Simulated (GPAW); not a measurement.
**Local fields in the dielectric function of CuI (Marshite)**

Wanted: the dielectric function of CuI (Marshite), with cost.

Method: PBE and many-body steps on it, plane waves, in GPAW 26.7.0.

Most raw output is cut from this account.

The database entry behind the starting cell differs from later determinations by our own check (about 0.15 % long (mineral sample)), so it need not match the best structure at ambient conditions.

## (1) Set-up

The structure is cubic, space group F-43m (No. 216). Conventional cell: a = 6.063 Å, b = 6.063 Å, c = 6.063 Å, α = 90.00°, β = 90.00°, γ = 90.00°. Nearest to Cu lie 4 I at 2.63 Å. Nearest to I lie 4 Cu at 2.63 Å. Farther neighbours and most contacts between anions are not listed.

Structure file:

```cif
data_structure
_symmetry_space_group_name_H-M 'P 1'
_symmetry_Int_Tables_number 1
_cell_length_a 4.2872
_cell_length_b 4.2872
_cell_length_c 4.2872
_cell_angle_alpha 60.000
_cell_angle_beta 60.000
_cell_angle_gamma 60.000
_cell_volume 55.72
loop_
_atom_site_label
_atom_site_type_symbol
_atom_site_fract_x
_atom_site_fract_y
_atom_site_fract_z
_atom_site_occupancy
Cu1 Cu 0.25000 0.25000 0.25000 1
I2 I 0.00000 0.00000 0.00000 1
```

The cell and positions come from the Crystallography Open Database and are kept as given unless a step says otherwise. Spin-orbit coupling is left out unless a step names it.

## (2) Empty states on the mesh, 8×8×8 mesh, 74 bands

This step: GPAW 26.7.0; DFT, PBE, plane waves, PAW.

The sums over transitions need many empty states on a uniform mesh; this step solves for them.

The input, run.py:

```python
import json
import numpy as np
from gpaw.mpi import world
from gpaw import GPAW

calc = GPAW('gs.gpw').fixed_density(kpts={'size': (8, 8, 8), 'gamma': True},
    nbands=86,
    convergence={'bands': 74},
    txt='nscf.txt')
calc.write('full.gpw', mode='all')
res = {}
kpts = calc.get_ibz_k_points()
res['kpts'] = kpts
res['eigenvalues'] = [calc.get_eigenvalues(kpt=k) for k in range(len(kpts))]
res['n_electrons'] = calc.get_number_of_electrons()

if world.rank == 0:
    with open('result.json', 'w') as f:
        json.dump(res, f, default=lambda x: x.tolist())
```

Started as:

```bash
mpirun -n 4 gpaw python run.py
```

Run time: 34 s. Hardware: 4 MPI ranks of Arm Neoverse V1, shared host; peak memory 0.88 GiB; 2.3 min of CPU time.

This step gave:

```yaml
gap: 1.138 eV
k_of_the_valence_top: 0, 0, 0
k_of_the_conduction_bottom: 0, 0, 0
least_direct_gap: 1.138 eV
k_points_computed: 29
lowest_point_of_the_top_converged_band_above_the_valence_top: 56.2111 eV
```

On this mesh the gap is 1.138 eV.

## (3) RPA response

The response function is computed on a frequency grid, with local fields up to the given cutoff.

This step: linear response, RPA, on PBE, plane waves, PAW.

The input, run.py:

```python
import json
import numpy as np
from gpaw.mpi import world
from gpaw.response.df import DielectricFunction

df = DielectricFunction('full.gpw',
    ecut=50,
    nbands=74,
    eta=0.2,
    frequencies={'type': 'nonlinear', 'domega0': 0.05, 'omega2': 10.0},
    intraband=False,
    txt='df.txt')
res = {'optical': {}, 'eels': []}
for d in 'x':
    y0, y = df.get_dielectric_function(direction=d, xc='RPA', filename=None)
    res['optical'][d] = [y0.real, y0.imag, y.real, y.imag]
res['w'] = df.get_frequencies()
for q_c in [[0.125, 0, 0], [0.25, 0, 0], [0.5, 0, 0], [0.75, 0, 0], [1.25, 0, 0]]:
    res['eels'].append(df.get_eels_spectrum(q_c=q_c, xc='RPA', filename=None))

if world.rank == 0:
    with open('result.json', 'w') as f:
        json.dump(res, f, default=lambda x: x.tolist())
```

Started as:

```bash
mpirun -n 4 gpaw python run.py
```

Wall time 29 s (4 MPI ranks); peak memory 1.3 GiB; 1.9 min of CPU time.

Numbers from this step:

- ε at zero frequency: 6.231
- the same without local fields: 6.858

The static value is 6.23.

The ε₂ has structure finer than the step of the table below, so its rows give means over 2 eV, whole bins alone (the curve runs from 0 to 39.8 eV). Peaks (eV: height): xx, no local fields 4.4: 7.19, 6.6: 8.86; xx, local fields 4.4: 6.52, 6.6: 6.58.

RPA, broadening 0.2 eV. Table of ε₂ by photon energy; means over each step:

```
photon energy (eV)  xx, no local fields  xx, local fields
                 2                 1.75              1.75
                 4                 5.07              4.65
                 6                 7.13              5.22
                 8                 4.81              4.02
                10                 2.58              2.49
                12                 1.18              1.19
                14                0.852             0.841
                16                0.650             0.631
                18                0.452             0.517
                20                0.320             0.363
                22                0.253             0.334
                24                0.191             0.274
                26                0.152             0.251
                28                0.118             0.195
                30                0.102             0.169
                32               0.0959             0.146
                34               0.0683             0.107
                36               0.0653            0.0874
                38               0.0515            0.0651
```

Optical limit, local fields. Loss function, xx against energy loss; read off at these points:

| energy loss (eV) | loss function, xx |
| --- | --- |
| 0.0 | 0 |
| 1.0 | 0.0166 |
| 2.0 | 0.0428 |
| 3.0 | 0.0585 |
| 4.0 | 0.0685 |
| 5.0 | 0.168 |
| 6.0 | 0.136 |
| 7.0 | 0.157 |
| 8.0 | 0.242 |
| 9.0 | 0.346 |
| 10.0 | 0.336 |
| 11.0 | 0.574 |
| 12.0 | 0.809 |
| 13.0 | 0.904 |
| 14.0 | 1.18 |
| 14.4 | 1.51 |
| 15.0 | 1.31 |
| 15.6 | 1.48 |
| 16.0 | 1.36 |
| 17.0 | 1.43 |
| 18.0 | 1.43 |
| 19.0 | 1.41 |
| 19.2 | 1.44 |
| 20.0 | 1.10 |
| 21.0 | 0.880 |
| 22.0 | 0.846 |
| 23.0 | 0.823 |
| 24.0 | 0.647 |
| 25.0 | 0.579 |
| 26.0 | 0.545 |
| 27.0 | 0.558 |
| 28.0 | 0.417 |
| 29.0 | 0.382 |
| 30.0 | 0.351 |
| 31.0 | 0.278 |
| 32.0 | 0.274 |
| 33.0 | 0.283 |
| 34.0 | 0.198 |
| 35.0 | 0.177 |
| 36.0 | 0.152 |
| 37.0 | 0.122 |
| 38.0 | 0.105 |
| 39.0 | 0.0997 |

The -Im 1/eps(q) has structure finer than the step of the table below, so its rows give means over 2.5 eV, whole bins alone (the curve runs from 0 to 39.8 eV). Peaks (eV: height): q = 0.224 1/A 14.40: 1.39, 18.00: 1.41; q = 0.449 1/A 14.40: 1.24, 17.80: 1.38, 19.20: 1.37; q = 0.897 1/A 14.40: 0.667, 20.20: 1.22; q = 1.346 1/A 23.00: 0.821, 26.00: 0.847; q = 2.244 1/A 32.80: 0.380.

RPA, local fields; q along the first reciprocal vector. -Im 1/eps(q) against energy loss; means over each step:

| energy loss (eV) | q = 0.224 1/A | q = 0.449 1/A | q = 0.897 1/A | q = 1.346 1/A | q = 2.244 1/A |
| --- | --- | --- | --- | --- | --- |
| 2.5 | 0.0356 | 0.0204 | 0.00818 | 0.0105 | 0.00773 |
| 5.0 | 0.111 | 0.0942 | 0.0631 | 0.0559 | 0.0431 |
| 7.5 | 0.210 | 0.192 | 0.138 | 0.114 | 0.0736 |
| 10.0 | 0.381 | 0.357 | 0.262 | 0.198 | 0.110 |
| 12.5 | 0.800 | 0.693 | 0.449 | 0.248 | 0.115 |
| 15.0 | 1.24 | 1.08 | 0.606 | 0.308 | 0.114 |
| 17.5 | 1.31 | 1.23 | 0.849 | 0.420 | 0.151 |
| 20.0 | 1.17 | 1.20 | 1.06 | 0.625 | 0.182 |
| 22.5 | 0.857 | 0.901 | 0.984 | 0.750 | 0.225 |
| 25.0 | 0.645 | 0.663 | 0.781 | 0.755 | 0.255 |
| 27.5 | 0.481 | 0.490 | 0.598 | 0.727 | 0.294 |
| 30.0 | 0.353 | 0.355 | 0.406 | 0.559 | 0.341 |
| 32.5 | 0.281 | 0.285 | 0.312 | 0.413 | 0.347 |
| 35.0 | 0.197 | 0.212 | 0.238 | 0.304 | 0.358 |
| 37.5 | 0.143 | 0.157 | 0.186 | 0.225 | 0.352 |

## (4) ALDA response

This step: linear response, ALDA, on PBE, plane waves, PAW.

Edit run.py of step 3 so:

```diff
@@ -14,7 +14,7 @@
 for d in 'x':
-    y0, y = df.get_dielectric_function(direction=d, xc='RPA', filename=None)
+    y0, y = df.get_dielectric_function(direction=d, xc='ALDA', filename=None)
     res['optical'][d] = [y0.real, y0.imag, y.real, y.imag]
 res['w'] = df.get_frequencies()
-for q_c in [[0.125, 0, 0], [0.25, 0, 0], [0.5, 0, 0], [0.75, 0, 0], [1.25, 0, 0]]:
-    res['eels'].append(df.get_eels_spectrum(q_c=q_c, xc='RPA', filename=None))
+for q_c in [[0.5, 0, 0]]:
+    res['eels'].append(df.get_eels_spectrum(q_c=q_c, xc='ALDA', filename=None))
```

Started as:

```bash
mpirun -n 4 gpaw python run.py
```

Run time: 11 s. Hardware: 4 MPI ranks; peak memory 1.3 GiB; 42 s of CPU time.

Numbers from this step:

* ε at zero frequency: 6.476
* the same without local fields: 6.858

The static value is 6.48.

## (5) RPA response, local-field cutoff (8×8×8 mesh, 74 bands, screening to 5 eV, broadening 0.2 eV)

This step: linear response, RPA, on PBE, plane waves, PAW.

Edit run.py of step 4 so:

```diff
@@ -6,3 +6,3 @@
 df = DielectricFunction('full.gpw',
-    ecut=50,
+    ecut=5,
     nbands=74,
@@ -14,3 +14,3 @@
 for d in 'x':
-    y0, y = df.get_dielectric_function(direction=d, xc='ALDA', filename=None)
+    y0, y = df.get_dielectric_function(direction=d, xc='RPA', filename=None)
     res['optical'][d] = [y0.real, y0.imag, y.real, y.imag]
@@ -18,3 +18,3 @@
 for q_c in [[0.5, 0, 0]]:
-    res['eels'].append(df.get_eels_spectrum(q_c=q_c, xc='ALDA', filename=None))
+    res['eels'].append(df.get_eels_spectrum(q_c=q_c, xc='RPA', filename=None))
```

Started as:

```bash
mpirun -n 4 gpaw python run.py
```

It took 8.8 s on 4 MPI ranks; peak memory 1.1 GiB; 35 s of CPU time.

This step gave:

| Quantity | Value |
| --- | --- |
| ε at zero frequency | 6.858 |
| the same without local fields | 6.858 |

The static value is 6.86.

The ε₂ has structure finer than the step of the table below, so its rows give means over 2 eV, whole bins alone (the curve runs from 0 to 39.8 eV). Peaks (eV: height): xx, no local fields 4.4: 7.19, 6.6: 8.86; xx, local fields 4.4: 7.19, 6.6: 8.86.

RPA, broadening 0.2 eV. The ε₂ by photon energy; means over each step:

```
photon energy (eV)  xx, no local fields  xx, local fields
                 2                 1.75              1.75
                 4                 5.07              5.07
                 6                 7.13              7.13
                 8                 4.81              4.81
                10                 2.58              2.58
                12                 1.18              1.18
                14                0.852             0.852
                16                0.650             0.650
                18                0.452             0.452
                20                0.320             0.320
                22                0.253             0.253
                24                0.191             0.191
                26                0.152             0.152
                28                0.118             0.118
                30                0.102             0.102
                32               0.0959            0.0959
                34               0.0683            0.0683
                36               0.0653            0.0653
                38               0.0515            0.0515
```

## (6) RPA response, fewer bands (8×8×8 mesh, 14 bands, screening to 50 eV, broadening 0.2 eV)

Edit run.py of step 5 so:

```diff
@@ -6,4 +6,4 @@
 df = DielectricFunction('full.gpw',
-    ecut=5,
-    nbands=74,
+    ecut=50,
+    nbands=14,
     eta=0.2,
@@ -17,3 +17,3 @@
 res['w'] = df.get_frequencies()
-for q_c in [[0.5, 0, 0]]:
+for q_c in []:
     res['eels'].append(df.get_eels_spectrum(q_c=q_c, xc='RPA', filename=None))
```

Started as:

```bash
mpirun -n 4 gpaw python run.py
```

Elapsed: 4.2 s, on 4 MPI ranks; peak memory 0.67 GiB.

Numbers from this step:

| Property | Result |
| --- | --- |
| ε at zero frequency | 6.075 |
| the same without local fields | 6.597 |

## (7) RPA response, scissors (8×8×8 mesh, 74 bands, screening to 50 eV, broadening 0.2 eV)

Edit run.py of step 6 so:

```diff
@@ -7,3 +7,3 @@
     ecut=50,
-    nbands=14,
+    nbands=74,
     eta=0.2,
@@ -11,2 +11,3 @@
     intraband=False,
+    eshift=1.5,
     txt='df.txt')
```

Started as:

```bash
mpirun -n 4 gpaw python run.py
```

Run time: 6.7 s. Hardware: 4 MPI ranks; peak memory 1.3 GiB; 26 s of CPU time.

Numbers from this step:

```
ε at zero frequency           : 4.926
the same without local fields : 5.404
```

The static value is 4.93.

The ε₂ has structure finer than the step of the table below, so its rows give means over 1 eV, whole bins alone (the curve runs from 0 to 39.8 eV). Peaks (eV: height): xx, no local fields 5.8: 7.35, 8.0: 8.96; xx, local fields 5.0: 4.42, 5.8: 6.62, 8.2: 6.62.

RPA, broadening 0.2 eV. ε₂ against photon energy; means over each step:

| photon energy (eV) | xx, no local fields | xx, local fields |
| --- | --- | --- |
| 1 | 0.0596 | 0.0562 |
| 2 | 0.290 | 0.287 |
| 3 | 1.09 | 1.09 |
| 4 | 2.47 | 2.46 |
| 5 | 3.92 | 3.83 |
| 6 | 6.22 | 5.50 |
| 7 | 6.11 | 4.45 |
| 8 | 8.17 | 6.05 |
| 9 | 6.02 | 5.37 |
| 10 | 3.62 | 2.78 |
| 11 | 3.33 | 2.94 |
| 12 | 1.85 | 2.12 |
| 13 | 1.28 | 1.35 |
| 14 | 1.09 | 1.09 |
| 15 | 0.953 | 0.992 |
| 16 | 0.757 | 0.727 |
| 17 | 0.699 | 0.689 |
| 18 | 0.604 | 0.599 |
| 19 | 0.503 | 0.567 |
| 20 | 0.403 | 0.493 |
| 21 | 0.344 | 0.395 |
| 22 | 0.300 | 0.352 |
| 23 | 0.281 | 0.348 |
| 24 | 0.225 | 0.337 |
| 25 | 0.188 | 0.295 |
| 26 | 0.195 | 0.271 |
| 27 | 0.159 | 0.261 |
| 28 | 0.146 | 0.257 |
| 29 | 0.119 | 0.217 |
| 30 | 0.118 | 0.187 |
| 31 | 0.111 | 0.180 |
| 32 | 0.0939 | 0.168 |
| 33 | 0.0938 | 0.146 |
| 34 | 0.0983 | 0.155 |
| 35 | 0.0686 | 0.116 |
| 36 | 0.0689 | 0.106 |
| 37 | 0.0719 | 0.0980 |
| 38 | 0.0591 | 0.0811 |
| 39 | 0.0508 | 0.0668 |

## (8) RPA response, q off the mesh (8×8×8 mesh, 74 bands, screening to 30 eV, broadening 0.2 eV)

Edit run.py of step 7 so:

```diff
@@ -6,3 +6,3 @@
 df = DielectricFunction('full.gpw',
-    ecut=50,
+    ecut=30,
     nbands=74,
@@ -11,3 +11,2 @@
     intraband=False,
-    eshift=1.5,
     txt='df.txt')
@@ -18,3 +17,3 @@
 res['w'] = df.get_frequencies()
-for q_c in []:
+for q_c in [[0.137, 0, 0]]:
     res['eels'].append(df.get_eels_spectrum(q_c=q_c, xc='RPA', filename=None))
```

Started as:

```bash
mpirun -n 4 gpaw python run.py
```

Elapsed: 16 s, on 4 MPI ranks; peak memory 1.2 GiB.

The run stopped with an error after 16 s.

The program's words: ValueError: Requested k-point is not on the grid. Please check that your q-points of interest are commensurate with the k-point grid.

The fault put into this input: q off the mesh.

## (9) The runs together

Times are wall times on 4 MPI ranks of Arm Neoverse V1, shared host, good to a factor of about two.

| run | ε(0) | without local fields | time |
| --- | --- | --- | --- |
| RPA response | 6.23 | 6.86 | 29 s |
| ALDA response | 6.48 | 6.86 | 11 s |
| RPA response, local-field cutoff (8×8×8 mesh, 74 bands, screening to 5 eV, broadening 0.2 eV) | 6.86 | 6.86 | 8.8 s |
| RPA response, fewer bands (8×8×8 mesh, 14 bands, screening to 50 eV, broadening 0.2 eV) | 6.08 | 6.60 | 4.2 s |
| RPA response, scissors (8×8×8 mesh, 74 bands, screening to 50 eV, broadening 0.2 eV) | 4.93 | 5.40 | 6.7 s |

## (10) Results

| Quantity | Value |
| --- | --- |
| RPA response | ε(0) 6.23 |
| ALDA response | ε(0) 6.48 |
| RPA response, local-field cutoff (8×8×8 mesh, 74 bands, screening to 5 eV, broadening 0.2 eV) | ε(0) 6.86 |
| RPA response, fewer bands (8×8×8 mesh, 14 bands, screening to 50 eV, broadening 0.2 eV) | ε(0) 6.08 |
| RPA response, scissors (8×8×8 mesh, 74 bands, screening to 50 eV, broadening 0.2 eV) | ε(0) 4.93 |

**Reading.** In the optical limit the electronic ε(0) is 6.23, against 6.86 without local fields. ALDA response: ε(0) = 6.48. RPA response, local-field cutoff (8×8×8 mesh, 74 bands, screening to 5 eV, broadening 0.2 eV): ε(0) = 6.86. RPA response, fewer bands (8×8×8 mesh, 14 bands, screening to 50 eV, broadening 0.2 eV): ε(0) = 6.08. RPA response, scissors (8×8×8 mesh, 74 bands, screening to 50 eV, broadening 0.2 eV): ε(0) = 4.93. ε(0) converges slowly with a Γ-centred mesh, and this one is not shown settled. Unless a shift is named, the levels are those of the density functional, and only a kernel with a long-range part can bind an exciton.

[Paths, hosts, dates, memory and timing lines, banners, echoed tables and standing remarks are left out of the program output.]

[Logs are printed without paths, hosts, clocks, repeated set-up lines and the standing remarks that a program may print on its own settings, such as how far it seeks lower states.]

[Runs of the session that timed out or met a known fault of the program may be left out.]

[Hosts, paths, dates, database ids (printed as entryN), source tags and the programs' standing remarks are cut or masked in the printed files.]
